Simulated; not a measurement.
# Y_Hf (0) in a 96-atom cell of HfO2 (P2_1/c), part 2 of 2

Wanted: the geometry of Y_Hf at charge 0 in HfO2 (P2_1/c), and the states that it brings. We take a cell of 96 host atoms with 1 Hf taken out and 1 Y put in.

Plane-wave PAW DFT, r2SCAN; relaxation and single points of a defect supercell.

So far: Starting point; Relaxing the atoms, r2SCAN.

## (3) Single point

Level of this step: plane-wave PAW DFT, r2SCAN; single point of a neutral defect supercell on the structure relaxed with r2SCAN; PAW set soft_1.

The relaxed structure is kept and the sampling changed to a 2×2×2 shifted mesh. This run also reports how far each state near the gap is spread, and the spin density at the nuclei.

The sampling is now a 2×2×2 shifted mesh.

q0_M1.point/input.yaml reads:

```yaml
crystal:
  checkpoint: "../q0_M1.relax.run"
  host: checkpoint
basis:
  ecutwfc: 500
  xc_grid: 2
hamiltonian:
  xc: r2scan
  pseudopotentials: { kind: paw, paw: { folder: soft_1 } }
kpoints:
  mp_grid: { grid: [2, 2, 2], shift: [0.5, 0.5, 0.5] }
magnetization:
  spin_polarized: true
  initial_magnetization: 1
  spin_locking: { lock_magnetization: hard }
scf:
  occupations: { method: fermi_dirac, width: 0.01 }
  max_iter: 80
output:
  forces: true
  eigenvalues: true
  charged_corrections:
    epsilon: [[5.04, 0.0, 0.14], [0.0, 5.06, 0.0], [0.14, 0.0, 4.74]]
    static_epsilon: [[21.35, 0.0, 1.58], [0.0, 19.46, 0.0], [1.58, 0.0, 15.71]]
    defect_position: [0.638089, 0.520914, 0.604131]
  eigenstates: { localisation: true }
  populations: true
  efg: {}
checkpoint:
  read: "../q0_M1.relax.run"
  write: "../q0_M1.point.run"
  compress: false
  write_wavefunctions: false
  write_every: 100000
```

On the command line:

```sh
$ dft run input.yaml --threads 32 --pin off --max-ram 56524MiB --backend cuda --events-out ev --progress --plain --runs-dir out --max-vram 78GiB
```

Numbers of over 12 decimals in the logs are rounded to 6 here.

The log of the run:

```text
[...]
crystal.checkpoint: the structure is that of <dir>, a `relax` run, at its step 6: its result, under r2scan at a charge of 0 e; 96 atoms read, 0 with a starting moment; crystal.structure_sha256 for this input is
Y, Hf: output.efg is read without spin–orbit coupling, which moves field gradients at and beside such atoms by some per cent and up to a factor of two; PAW files take it under magnetization.noncollinear and magnetization.spin_orbit
[...]
Crystal: 96 atoms, lattice volume = 1107.655 Å³
Basis set: ecut = 500 eV, 28081 PW (Γ), exchange–correlation on 150×160×160 points (8 copies of the dense FFT grid, shifted against one another)
Bands: 722, of which v1, the nominal top of the filled ones, is band 601 counted from 1 (600 counted from 0)
Symmetry: 1 space group operations
[...]
k-points: 4 of 8 (time reversal used)
[...]
Stability of the state it starts from, as read at its close in the collinear treatment: not read, because the mixer in use, unlike msr1, does not test its closes by its own steps (another_mixer); its run was given moments
Starting moments: Σ|m| = 1 μB on 96 of 96 sites; this step starts from the density that it was given
[...]
SCF 1 converged in 9 iterations: F = -528192.116902 eV  dr2 = 1.66e-8
[...]
SCF converged after 9 iterations
[...]
--- Löwdin populations: 96 sites ---
  site symbol       q [e]    m [muB]
     0     Hf     24.5024    -0.0007
     1     Hf     24.5012    -0.0131
  [... 19 atoms left out ...]
    21      O      6.6521     0.0635
  [... 30 atoms left out ...]
    52      O      6.7035     0.0016
  [... 14 atoms left out ...]
    67      O      6.7059     0.0017
  [... 15 atoms left out ...]
    83      O      6.6456     0.1069
  [... 2 atoms left out ...]
    86     Hf     24.4901    -0.0008
    87      Y      9.8743    -0.0088
  [... 1 atom left out ...]
    89      O      6.7149     0.0012
    90      O      6.7154     0.0015
  [... 1 atom left out ...]
    92      O      6.6422     0.1050
  [... 3 atoms left out ...]
  spilling = 0.002696 (of n_electrons = 1201.000000)
```

Elapsed: 16 s, on 1 × NVIDIA GB200 with 32 threads of Arm Neoverse V2, shared host; peak memory 5.1 GiB; 4.1 min of CPU time.

Under r2SCAN at a 2×2×2 shifted mesh the largest force component on this structure is 0.02 eV/Å.

States next to the filling edge at the first k-point, on the run's own zero (eigenstates.tsv). The participation number counts the atoms that a state is spread over, of 96; bands count from 0.

```csv
spin,band,energy (eV),occupation,participation,largest share on,share
down,594,12.074,1.00,32.1,O84,0.10
down,595,12.105,1.00,41.3,O83,0.05
down,596,12.120,1.00,27.4,O93,0.10
down,597,12.185,1.00,42.8,O22,0.07
down,598,12.258,1.00,28.2,O93,0.07
down,599,12.392,1.00,20.8,O71,0.07
down,600,12.504,0.01,19.1,O84,0.09
down,601,17.316,0.00,57.4,Hf28,0.03
down,602,17.377,0.00,60.2,Hf16,0.04
down,603,17.502,0.00,63.8,Hf2,0.03
down,604,17.640,0.00,55.1,Hf85,0.04
up,595,12.015,1.00,44.8,O84,0.06
up,596,12.034,1.00,47.3,O71,0.04
up,597,12.133,1.00,49.0,O22,0.04
up,598,12.162,1.00,39.5,O71,0.05
up,599,12.247,1.00,21.6,O84,0.07
up,600,12.390,1.00,20.6,O71,0.07
up,601,17.317,0.00,57.3,Hf28,0.03
up,602,17.377,0.00,59.9,Hf16,0.04
up,603,17.501,0.00,63.7,Hf2,0.03
up,604,17.637,0.00,55.7,Hf85,0.04
up,605,17.672,0.00,57.8,Hf37,0.04
```

Under r2SCAN at the first k-point of a 2×2×2 shifted mesh, the highest filled state is spin down, spread over 21 of 96 atoms, and the lowest empty one, 0.11 eV above it, is spin down, spread over 19 of 96 atoms.

Valence electrons by atom (Löwdin), nearest atoms first, with the excess over far atoms of the same element, which can also hold differences between inequivalent host sites (the log counts sites from 0):

```csv
atom,distance from the centre (Å),electrons,excess
Y88,0.05,9.874,-
O93,2.14,6.642,-0.058
O22,2.18,6.652,-0.048
O84,2.26,6.646,-0.054
O91,2.27,6.715,0.016
O68,2.27,6.706,0.006
O90,2.33,6.715,0.015
O53,2.34,6.703,0.004
```

The largest moments in the atoms' spheres: O84 0.09, O93 0.09, O35 0.07, O46 0.07, O11 0.07, O81 0.06 μB.

Contact couplings A = (2/3) μ0 ge μB gN μN ρs / (2S h), for each element's most abundant magnetic isotope:

```csv
atom,isotope,distance from the centre (Å),contact spin density (e/Å³),A (MHz)
O84,17O,2.26,0.105,-9.4
O93,17O,2.14,0.104,-9.3
O35,17O,4.54,0.0814,-7.3
O46,17O,4.47,0.0785,-7.1
O11,17O,3.71,0.0779,-7.0
O81,17O,4.81,0.0739,-6.6
Hf2,177Hf,3.34,-0.228,-6.1
O96,17O,3.73,0.0680,-6.1
O34,17O,6.90,0.0665,-6.0
O69,17O,3.93,0.0662,-6.0
```

From the caveats of place-levels on the r2SCAN run of this state at a 2×2×2 shifted mesh, each cut to its opening words:

- charge 0 (1 μB): its displacements don't fall off away from the defect: farther atoms stand 0.013 Å off the host's places
- charge 0 (1 μB): flagged: stability check not made

## (4) Outcome

```yaml
charge: 0
total_moment: 1.00 μB, locked in the input
energy_gained_in_the_first_finished_relaxation_of_this_state_as_set_up: 3.13 eV, from the randomly displaced start
largest_displacement_from_the_ideal_sites: 0.13 Å
neighbours_of_y88: O 2.17, O 2.18, O 2.23, O 2.29, O 2.29, O 2.31, O 2.34 Å
move_of_y88_off_its_site: 0.04 Å
highest_filled_state_at_the_first_k_point: spin down, spread over 21 of 96 atoms
lowest_empty_state_at_the_first_k_point: 0.11 eV above it, spin down, spread over 19 of 96 atoms
largest_moment_in_an_atom_s_sphere: 0.09 μB on O84; 1 other comes within a tenth of that
largest_contact_hyperfine_coupling: -9.4 MHz (17O, O84)
```

What this shows: At charge 0 the cell relaxes by 3.13 eV from its start (a figure that depends in part on that start) in its first finished relaxation; after the last one (r2SCAN) atoms stand up to 0.13 Å from the ideal sites; at the first k-point the highest filled state is spread over 21 of 96 atoms and the lowest empty one lies 0.11 eV above it. place-levels (r2SCAN) holds charge 0 at 1 μB, and puts (+1/0) at -0.04 eV (with band filling) and (0/−1) at 0.04 eV above the valence top, with a gap of 4.60 eV. The energy fell by 3.126 eV from the randomly displaced start; against the sites as typed, O68 ends farthest off, by 0.13 Å, once the mean shift is taken out. Keep in mind: r2SCAN makes the gap too small and tends to spread out bound carriers; spin–orbit coupling, which can matter with heavy atoms, is left out.

[Logs are printed without paths, hosts, clocks, repeated set-up lines and the standing remarks that a program may print on its own settings, such as how far it seeks lower states.]

[Hosts, paths, dates, database ids (printed as entryN), source tags and the programs' standing remarks are cut or masked in the printed files.]

[A defect's name tells the site on which it was built; relaxed atoms can leave that site.]

[For some hosts the program warned that the k-mesh of the response run may be too coarse for force constants and the static dielectric constant; such warnings are not shown here.]
